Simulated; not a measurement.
**LiCuO2: what the settings do to the optical spectrum**

Settings are changed, step by step, from a base run on LiCuO2.

Method: DFT, PBE, plane-wave PAW, default files, scalar-relativistic, independent-particle optical response without local fields.

## Step 1: Starting point

Symmetry: R-3m, No. 166, trigonal system. The conventional cell has a = 2.944 Å, b = 2.944 Å, c = 14.336 Å, α = 90.00°, β = 90.00°, γ = 120.00°. Nearest to Cu lie 6 O at 2.03 Å. Nearest to O lie 3 Cu at 2.03 Å and 3 Li at 2.13 Å. Li has 6 O at 2.13 Å nearest. Farther neighbours and most contacts between anions are not listed.

Structure file:

```cif
data_structure
_symmetry_space_group_name_H-M 'P 1'
_symmetry_Int_Tables_number 1
_cell_length_a 5.0718
_cell_length_b 5.0718
_cell_length_c 5.0718
_cell_angle_alpha 33.740
_cell_angle_beta 33.740
_cell_angle_gamma 33.740
_cell_volume 35.86
loop_
_atom_site_label
_atom_site_type_symbol
_atom_site_fract_x
_atom_site_fract_y
_atom_site_fract_z
_atom_site_occupancy
Cu1 Cu 0.00000 0.00000 0.00000 1
O2 O 0.25637 0.25637 0.25637 1
O3 O 0.74363 0.74363 0.74363 1
Li4 Li 0.50000 0.50000 0.50000 1
```

## Step 2: Spectrum

With the density converged, the vertical transitions are summed over the zone.

File input.yaml:

```yaml
crystal:
  lattice:
    - [1.4718471383, 0.8497713415, 4.7785718475]
    - [-1.4718471383, 0.8497713415, 4.7785718475]
    - [0.0, -1.699542683, 4.7785718475]
  atoms:
    - { symbol: Cu, position: [0.0, 0.0, 0.0] }
    - { symbol: O, position: [0.256374, 0.256374, 0.256374] }
    - { symbol: O, position: [0.743626, 0.743626, 0.743626] }
    - { symbol: Li, position: [0.5, 0.5, 0.5] }
kpoints:
  mp_grid: { grid: [12, 12, 12] }
scf:
  occupations: { method: fermi_dirac, width: 0.1 }
hamiltonian:
  xc: pbe
  pseudopotentials: { kind: paw }
output:
  optics:
    e_range: [0, 20]
    de: 0.05
    sigma: 0.15
    drude_damping: 0.1
    nscf_kmesh: { grid: [16, 16, 16] }
    bands: auto
```

Started as:

```sh
dft run input.yaml --threads 2 --pin off --max-ram 5120MiB --backend cpu --events-out ev --progress --plain --runs-dir out
```

Numbers of over 12 decimals in the logs are rounded to 6 here.

Log:

```text
[...]
Crystal: 4 atoms, lattice volume = 35.860 Å³
Basis set: ecut = 420 eV, 681 PW (Γ), FFT grids on a1−a3, a2−a3, a3
Bands: 21, of which v1, the nominal top of the filled ones, is band 17 counted from 1 (16 counted from 0)
[...]
Space group: R-3m (ITA 166), of the structure as read, at distance tolerance 3.3e-5 Å
k-points: 189 of 1728
[...]
SCF 1 converged in 11 iterations: F = -7963.702763 eV  dr2 = 4.26e-12
[...]
SCF converged after 11 iterations
Free energy (F): -7963.702763 eV
[...]
Fermi energy:    8.681225 eV
[...]
(head of the table of spectra)
# intraband_term = drude
# n_periodic_directions = 3
# eps1_interband_at_0(xx yy zz xy xz yz) = 147.759634 147.759634 140.170789 0.000000 0.000000 -0.000000
# eps1_interband_at_0_completed(xx yy zz) = 147.785428 147.785428 140.196601
# k_sum = mesh_cells
# eps2_relative_error = 0.0046
# drude_weight_relative_error = 0.0122
# eps1_interband_at_0_relative_error = 0.0144
# f_sum_interband_n_eff(xx yy zz) = 20.525579 20.525579 20.609536
# f_sum_interband_n_eff_momentum_only(xx yy zz) = 14.058250 14.058250 13.960735
# fermi_ev = 8.681479
# fermi_mp_grid = 16 16 16
# fermi_mp_shift = 0 0 0
# occupation_method = fermi_dirac
# smearing_width_ev = 1e-1
# drude_damping_ev = 1e-1
# drude_plasma_energy_squared_ev2(xx yy zz xy xz yz) = 12.333700 12.333700 9.260620 0.000000 -0.000000 -0.000000
# drude_plasma_energy_ev(xx yy zz) = 3.511937 3.511937 3.043127
# f_sum_intraband_n_eff(xx yy zz) = 0.320769 0.320769 0.240846
# f_sum_n_eff(xx yy zz) = 20.846348 20.846348 20.850382 of n_electrons = 34.000000
```

Elapsed: 9.9 min, on 2 threads of Arm Neoverse N1, shared host; peak memory 3 GiB; 11 min of CPU time.

This run has no spin polarisation, although Cu can carry a moment.

This step gave:

| Property | Result |
| --- | --- |
| main peak of the optical conductivity above 1 eV, first axis | 15.00 eV |
| Drude plasma energy, first axis | 3.512 eV |
| bands summed | 75 |
| spectra valid up to | 68.6744 eV |
| program's estimate of the k-sum error in Im epsilon | 0.46 % |
| electrons in the f-sum | 20.85 |

The Im ε has structure finer than the step of the table below, so its rows give means over 0.5 eV, whole bins alone (the curve runs from 0.3 to 20 eV). Peaks (eV: height): E ∥ x or y 1.65: 20.1, 14.70: 4.05; E ∥ z 1.80: 13.7, 3.45: 8.03, 14.90: 5.33.

Table of Im ε by photon energy; means over each step:

```csv
photon energy (eV),E ∥ x or y,E ∥ z
1.0,4.22,2.17
1.5,15.7,6.98
2.0,12.4,8.96
2.5,7.85,3.09
3.0,6.20,3.49
3.5,2.10,6.85
4.0,1.02,2.22
4.5,1.15,0.873
5.0,0.927,1.25
5.5,1.12,1.73
6.0,0.396,0.697
6.5,0.956,1.10
7.0,1.34,1.27
7.5,1.57,1.27
8.0,1.34,1.23
8.5,1.16,1.22
9.0,1.08,1.29
9.5,1.22,1.60
10.0,1.37,1.78
10.5,1.61,1.49
11.0,1.82,1.42
11.5,2.27,2.28
12.0,2.69,2.77
12.5,2.13,2.53
13.0,1.90,2.07
13.5,2.32,2.49
14.0,2.57,3.19
14.5,3.52,4.11
15.0,3.87,4.60
15.5,3.25,2.62
16.0,2.74,2.36
16.5,2.50,2.08
17.0,2.38,2.08
17.5,2.69,1.91
18.0,2.07,1.86
18.5,1.82,1.77
19.0,1.34,1.56
19.5,1.14,1.26
```

## Step 3: Line shape, Fermi-Dirac derivative

The broadening is typed; it stands in for lifetimes and for the finite mesh, and it sets peak heights.

Edit input.yaml of step 2 so:

```diff
@@ -21,3 +21,4 @@
     de: 0.05
-    sigma: 0.15
+    sigma: 0.05
+    scheme: fermi_dirac
     drude_damping: 0.1
```

Log:

```text
[...]
Crystal: 4 atoms, lattice volume = 35.860 Å³
Basis set: ecut = 420 eV, 681 PW (Γ), FFT grids on a1−a3, a2−a3, a3
Bands: 21, of which v1, the nominal top of the filled ones, is band 17 counted from 1 (16 counted from 0)
[...]
k-points: 189 of 1728
[...]
SCF 1 converged in 11 iterations: F = -7963.702763 eV  dr2 = 4.26e-12
[...]
SCF converged after 11 iterations
Free energy (F): -7963.702763 eV
[...]
Fermi energy:    8.681225 eV
[...]
(head of the table of spectra)
# intraband_term = drude
# n_periodic_directions = 3
[...]
# eps1_interband_at_0_completed(xx yy zz) = 163.669247 163.669247 156.084301
# k_sum = mesh_cells
# eps2_relative_error = 0.0076
# drude_weight_relative_error = 0.0122
# eps1_interband_at_0_relative_error = 0.0148
# f_sum_interband_n_eff(xx yy zz) = 20.274653 20.274653 20.367098
# f_sum_interband_n_eff_momentum_only(xx yy zz) = 13.986038 13.986038 13.883035
# fermi_ev = 8.681484
# fermi_mp_grid = 16 16 16
# fermi_mp_shift = 0 0 0
# occupation_method = fermi_dirac
# smearing_width_ev = 1e-1
# drude_damping_ev = 1e-1
[...]
# drude_plasma_energy_ev(xx yy zz) = 3.512006 3.512006 3.043088
# f_sum_intraband_n_eff(xx yy zz) = 0.320782 0.320782 0.240840
# f_sum_n_eff(xx yy zz) = 20.595435 20.595435 20.607938 of n_electrons = 34.000000
```

Elapsed: 16 min, on 2 threads; peak memory 3 GiB; 23 min of CPU time.

Read-outs, printed or worked out from the files:

```
main peak of the optical conductivity above 1 eV, first axis : 14.68 eV
bands summed                                                 : 73
spectra valid up to                                          : 67.3369 eV
program's estimate of the k-sum error in Im epsilon          : 0.76 %
electrons in the f-sum                                       : 20.60
```

The Im ε, E ∥ x or y has structure finer than the step of the table below, so its rows give means over 0.5 eV, whole bins alone (the curve runs from 0.3 to 20 eV). Peaks (eV: height): base run 1.65: 20.1, 14.70: 4.05; line shape, Fermi-Dirac derivative 1.60: 20.6, 14.65: 4.13.

The runs together, line E ∥ x or y. The Im ε, E ∥ x or y by photon energy; means over each step:

```csv
photon energy (eV),base run,"line shape, Fermi-Dirac derivative"
1.0,4.22,3.96
1.5,15.7,15.8
2.0,12.4,12.4
2.5,7.85,7.86
3.0,6.20,6.23
3.5,2.10,2.07
4.0,1.02,1.00
4.5,1.15,1.15
5.0,0.927,0.916
5.5,1.12,1.13
6.0,0.396,0.382
6.5,0.956,0.959
7.0,1.34,1.34
7.5,1.57,1.58
8.0,1.34,1.34
8.5,1.16,1.16
9.0,1.08,1.08
9.5,1.22,1.22
10.0,1.37,1.37
10.5,1.61,1.61
11.0,1.82,1.82
11.5,2.27,2.27
12.0,2.69,2.70
12.5,2.13,2.12
13.0,1.90,1.89
13.5,2.32,2.32
14.0,2.57,2.57
14.5,3.52,3.53
15.0,3.87,3.87
15.5,3.25,3.24
16.0,2.74,2.74
16.5,2.50,2.51
17.0,2.38,2.37
17.5,2.69,2.70
18.0,2.07,2.07
18.5,1.82,1.83
19.0,1.34,1.33
19.5,1.14,1.14
```

The conductivity's main peak above 1 eV goes from 15.0 to 14.7 eV and the Drude plasma energy along the first axis stays at 3.51 eV, at 1.7 times the base run's time.

## Step 4: Carrier damping, 0.5 eV

The carriers' scattering rate is a typed number in the Drude term.

Edit input.yaml of step 3 so:

```diff
@@ -21,5 +21,4 @@
     de: 0.05
-    sigma: 0.05
-    scheme: fermi_dirac
-    drude_damping: 0.1
+    sigma: 0.15
+    drude_damping: 0.5
     nscf_kmesh: { grid: [16, 16, 16] }
```

Log:

```text
[...]
Crystal: 4 atoms, lattice volume = 35.860 Å³
Basis set: ecut = 420 eV, 681 PW (Γ), FFT grids on a1−a3, a2−a3, a3
Bands: 21, of which v1, the nominal top of the filled ones, is band 17 counted from 1 (16 counted from 0)
[...]
k-points: 189 of 1728
[...]
SCF 1 converged in 11 iterations: F = -7963.702763 eV  dr2 = 4.26e-12
[...]
SCF converged after 11 iterations
Free energy (F): -7963.702763 eV
[...]
Fermi energy:    8.681225 eV
[...]
(head of the table of spectra)
# intraband_term = drude
# n_periodic_directions = 3
[...]
# eps1_interband_at_0_completed(xx yy zz) = 147.785428 147.785428 140.196601
# k_sum = mesh_cells
# eps2_relative_error = 0.0046
# drude_weight_relative_error = 0.0122
# eps1_interband_at_0_relative_error = 0.0144
# f_sum_interband_n_eff(xx yy zz) = 20.525579 20.525579 20.609536
# f_sum_interband_n_eff_momentum_only(xx yy zz) = 14.058250 14.058250 13.960735
# fermi_ev = 8.681479
# fermi_mp_grid = 16 16 16
# fermi_mp_shift = 0 0 0
# occupation_method = fermi_dirac
# smearing_width_ev = 1e-1
# drude_damping_ev = 5e-1
[...]
# drude_plasma_energy_ev(xx yy zz) = 3.511937 3.511937 3.043127
# f_sum_intraband_n_eff(xx yy zz) = 0.320769 0.320769 0.240846
# f_sum_n_eff(xx yy zz) = 20.846348 20.846348 20.850382 of n_electrons = 34.000000
```

The job ended after 9.7 min (2 threads; peak memory 3.1 GiB).

Numbers from this step:

| Property | Result |
| --- | --- |
| main peak of the optical conductivity above 1 eV, first axis | 15.00 eV |
| bands summed | 75 |
| spectra valid up to | 68.6744 eV |
| program's estimate of the k-sum error in Im epsilon | 0.46 % |
| electrons in the f-sum | 20.85 |

The Im ε, E ∥ x or y has structure finer than the step of the table below, so its rows give means over 0.5 eV, whole bins alone (the curve runs from 0.3 to 20 eV). Peaks (eV: height): base run 1.65: 20.1, 14.70: 4.05; carrier damping, 0.5 eV 1.60: 21.2, 14.70: 4.06.

The runs together, line E ∥ x or y. Table of Im ε, E ∥ x or y by photon energy; means over each step:

```csv
photon energy (eV),base run,"carrier damping, 0.5 eV"
1.0,4.22,8.25
1.5,15.7,17.0
2.0,12.4,13.0
2.5,7.85,8.15
3.0,6.20,6.38
3.5,2.10,2.21
4.0,1.02,1.09
4.5,1.15,1.20
5.0,0.927,0.966
5.5,1.12,1.14
6.0,0.396,0.418
6.5,0.956,0.973
7.0,1.34,1.35
7.5,1.57,1.58
8.0,1.34,1.35
8.5,1.16,1.17
9.0,1.08,1.09
9.5,1.22,1.22
10.0,1.37,1.38
10.5,1.61,1.61
11.0,1.82,1.82
11.5,2.27,2.27
12.0,2.69,2.69
12.5,2.13,2.13
13.0,1.90,1.90
13.5,2.32,2.32
14.0,2.57,2.58
14.5,3.52,3.52
15.0,3.87,3.87
15.5,3.25,3.25
16.0,2.74,2.75
16.5,2.50,2.50
17.0,2.38,2.38
17.5,2.69,2.69
18.0,2.07,2.08
18.5,1.82,1.82
19.0,1.34,1.34
19.5,1.14,1.14
```

The conductivity's main peak above 1 eV stays at 15.0 eV and the Drude plasma energy along the first axis stays at 3.51 eV, at about the same cost.

## Step 5: Volume, -6 %

Deforming the cell changes overlaps and with them gaps and oscillator strengths.

input.yaml, the sections that differ from step 4:

```yaml
crystal:
  lattice:
    - [1.4418010108, 0.8324242017, 4.6810226013]
    - [-1.4418010108, 0.8324242017, 4.6810226013]
    - [0.0, -1.6648484034, 4.6810226013]
  atoms:
    - { symbol: Cu, position: [0.0, 0.0, 0.0] }
    - { symbol: O, position: [0.256374, 0.256374, 0.256374] }
    - { symbol: O, position: [0.743626, 0.743626, 0.743626] }
    - { symbol: Li, position: [0.5, 0.5, 0.5] }
output:
  optics:
    e_range: [0, 20]
    de: 0.05
    sigma: 0.15
    drude_damping: 0.1
    nscf_kmesh: { grid: [16, 16, 16] }
    bands: auto
# kpoints, scf, hamiltonian: as in step 4
```

Log:

```text
[...]
Crystal: 4 atoms, lattice volume = 33.709 Å³
Basis set: ecut = 420 eV, 663 PW (Γ), FFT grids on a1−a3, a2−a3, a3
Bands: 21, of which v1, the nominal top of the filled ones, is band 17 counted from 1 (16 counted from 0)
[...]
k-points: 189 of 1728
[...]
SCF 1 converged in 11 iterations: F = -7963.645678 eV  dr2 = 4.27e-12
[...]
SCF converged after 11 iterations
Free energy (F): -7963.645678 eV
[...]
Fermi energy:    9.701441 eV
[...]
(head of the table of spectra)
# intraband_term = drude
# n_periodic_directions = 3
[...]
# eps1_interband_at_0_completed(xx yy zz) = 150.687972 150.687972 141.657562
# k_sum = mesh_cells
# eps2_relative_error = 0.0051
# drude_weight_relative_error = 0.0130
# eps1_interband_at_0_relative_error = 0.0155
# f_sum_interband_n_eff(xx yy zz) = 20.683551 20.683551 20.792133
# f_sum_interband_n_eff_momentum_only(xx yy zz) = 14.024247 14.024247 13.928338
# fermi_ev = 9.701780
# fermi_mp_grid = 16 16 16
# fermi_mp_shift = 0 0 0
# occupation_method = fermi_dirac
# smearing_width_ev = 1e-1
# drude_damping_ev = 1e-1
[...]
# drude_plasma_energy_ev(xx yy zz) = 3.737154 3.737154 3.180044
# f_sum_intraband_n_eff(xx yy zz) = 0.341436 0.341436 0.247226
# f_sum_n_eff(xx yy zz) = 21.024987 21.024987 21.039359 of n_electrons = 34.000000
```

Elapsed: 8.9 min, on 2 threads; peak memory 2.9 GiB.

Read-outs, printed or worked out from the files:

```
main peak of the optical conductivity above 1 eV, first axis : 15.52 eV
Drude plasma energy, first axis                              : 3.737 eV
bands summed                                                 : 73
spectra valid up to                                          : 69.9139 eV
program's estimate of the k-sum error in Im epsilon          : 0.51 %
electrons in the f-sum                                       : 21.02
```

The atoms keep their fractional positions in the strained cell; they aren't relaxed.

The Im ε, E ∥ x or y has structure finer than the step of the table below, so its rows give means over 0.5 eV, whole bins alone (the curve runs from 0.3 to 20 eV). Peaks (eV: height): base run 1.65: 20.1, 14.70: 4.05; volume, -6 % 1.75: 18.4, 15.50: 4.09.

The runs together, line E ∥ x or y. Table of Im ε, E ∥ x or y by photon energy; means over each step:

```csv
photon energy (eV),base run,"volume, -6 %"
1.0,4.22,3.77
1.5,15.7,10.6
2.0,12.4,14.8
2.5,7.85,7.71
3.0,6.20,6.51
3.5,2.10,4.18
4.0,1.02,1.40
4.5,1.15,0.986
5.0,0.927,1.09
5.5,1.12,0.859
6.0,0.396,1.07
6.5,0.956,0.289
7.0,1.34,0.853
7.5,1.57,1.30
8.0,1.34,1.58
8.5,1.16,1.37
9.0,1.08,1.16
9.5,1.22,1.12
10.0,1.37,1.28
10.5,1.61,1.34
11.0,1.82,1.52
11.5,2.27,1.70
12.0,2.69,2.14
12.5,2.13,2.71
13.0,1.90,2.32
13.5,2.32,2.10
14.0,2.57,2.48
14.5,3.52,2.75
15.0,3.87,3.62
15.5,3.25,3.98
16.0,2.74,3.43
16.5,2.50,2.94
17.0,2.38,2.56
17.5,2.69,2.40
18.0,2.07,2.84
18.5,1.82,2.25
19.0,1.34,1.84
19.5,1.14,1.60
```

The conductivity's main peak above 1 eV goes from 15.0 to 15.5 eV and the Drude plasma energy along the first axis goes from 3.51 to 3.74 eV, at about the same cost.

## Step 6: One more variant

In this try the input is made faulty on purpose, to show what that does.

File input.yaml:

```yaml
crystal:
  lattice:
    - [1.4718471383, 0.8497713415, 4.7785718475]
    - [-1.4718471383, 0.8497713415, 4.7785718475]
    - [0.0, -1.699542683, 4.7785718475]
  atoms:
    - { symbol: Cu, position: [0.0, 0.0, 0.0] }
    - { symbol: O, position: [0.256374, 0.256374, 0.256374] }
    - { symbol: O, position: [0.743626, 0.743626, 0.743626] }
    - { symbol: Li, position: [0.5, 0.5, 0.5] }
kpoints:
  mp_grid: { grid: [12, 12, 12] }
scf:
  occupations: { method: fermi_dirac, width: 0.1 }
  max_iter: 60
hamiltonian:
  xc: pbe
  pseudopotentials: { kind: paw }
output:
  optics:
    e_range: [0, 20]
    de: 0.05
    sigma: 0.03
    drude_damping: 0.1
    nscf_kmesh: { grid: [5, 5, 5] }
    bands: auto
    kdotp_interpolation: "off"
```

Log:

```text
basis.fft_grid_basis auto: the FFT boxes are laid along the combinations [[1, 0, -1], [0, 1, -1], [0, 0, 1]] of the cell's own vectors, 2.944, 2.944 and 5.072 Å long. The dense box has 20×20×36 points. Along the cell's own vectors, as sized, it would have 36×36×36, 3.24 times as many. Of the 12 symmetry operations that the crystal satisfies within crystal.symmetry.tolerance (time reversal apart; of a slab, those that [...]
[...]
Crystal: 4 atoms, lattice volume = 35.860 Å³
Basis set: ecut = 420 eV, 681 PW (Γ), FFT grids on a1−a3, a2−a3, a3
Bands: 21, of which v1, the nominal top of the filled ones, is band 17 counted from 1 (16 counted from 0)
Symmetry: 12 space group operations
[...]
k-points: 189 of 1728
[...]
SCF iter   1: F=—  HF=-7963.703458 eV  |F-HF|=—  |Δ(HF+E_count)|=         —  Δρ=4.63e-3  dr2=8.34e-3  ethr=1.77e-3  ⟨swp⟩=4.9  Hψ=14977  notcnv=0
[...]
SCF iter  11: F=-7963.702763 eV  HF=-7963.702763 eV  |F-HF|=2.73e-12  |Δ(HF+E_count)|=  1.73e-11  Δρ=1.23e-7  dr2=4.26e-12  ethr=1.00e-12  ⟨swp⟩=2.0  Hψ=11397  notcnv=0
SCF 1 converged in 11 iterations: F = -7963.702763 eV  dr2 = 4.26e-12
[...]
NSCF: frozen V_eff on 19 k-points
SCF converged after 11 iterations
Free energy (F): -7963.702763 eV
[...]
Internal energy: -7963.550612 eV  (E = F + TS)
E sigma→0 (E₀):  -7963.626688 eV
Entropy (-TS):   -0.152151 eV (-38.038 meV/atom)
Fermi energy:    8.681225 eV
[...]
--- Band table (eV; the first three rows and the last of 189) ---
  k-point 0: bands = [... 13 lower, 7.2007, 7.2007, 7.3476, 9.0946, 9.0946, 13.2999, 15.9332, 21.3605]
  k-point 1: bands = [... 13 lower, 7.1448, 7.2380, 7.3684, 8.8776, 9.0456, 13.6230, 16.3022, 21.2779]
  k-point 2: bands = [... 13 lower, 7.0035, 7.2692, 7.2924, 8.5277, 8.9367, 14.4326, 17.1925, 21.0376]
  k-point 188: bands = [... 13 lower, 6.8916, 7.1072, 7.1072, 9.1430, 9.1430, 14.4715, 16.1769, 21.4079]
```

Elapsed: 28 s, on 2 threads; peak memory 0.37 GiB.

The run finished. A setting was moved off its sound value on purpose, so it serves as a test and not as the result.

The fault put into the input: a coarse mesh summed at its points with narrow lines (output.optics.kdotp_interpolation = "off", output.optics.nscf_kmesh.grid = [5, 5, 5] and output.optics.sigma = 0.03).

The base run's input doesn't have this fault.

The Drude plasma energy along the first axis goes from 3.51 to 2.58 eV, in 4.7 % of the base run's time. The lines are 0.03 eV wide here and 0.15 eV there, which moves peaks by itself.

(Part 1 of 2 ends here.)

[Logs are printed without paths, hosts, clocks, repeated set-up lines and the standing remarks that a program may print on its own settings, such as how far it seeks lower states.]

[Hosts, paths, dates, database ids (printed as entryN), source tags and the programs' standing remarks are cut or masked in the printed files.]
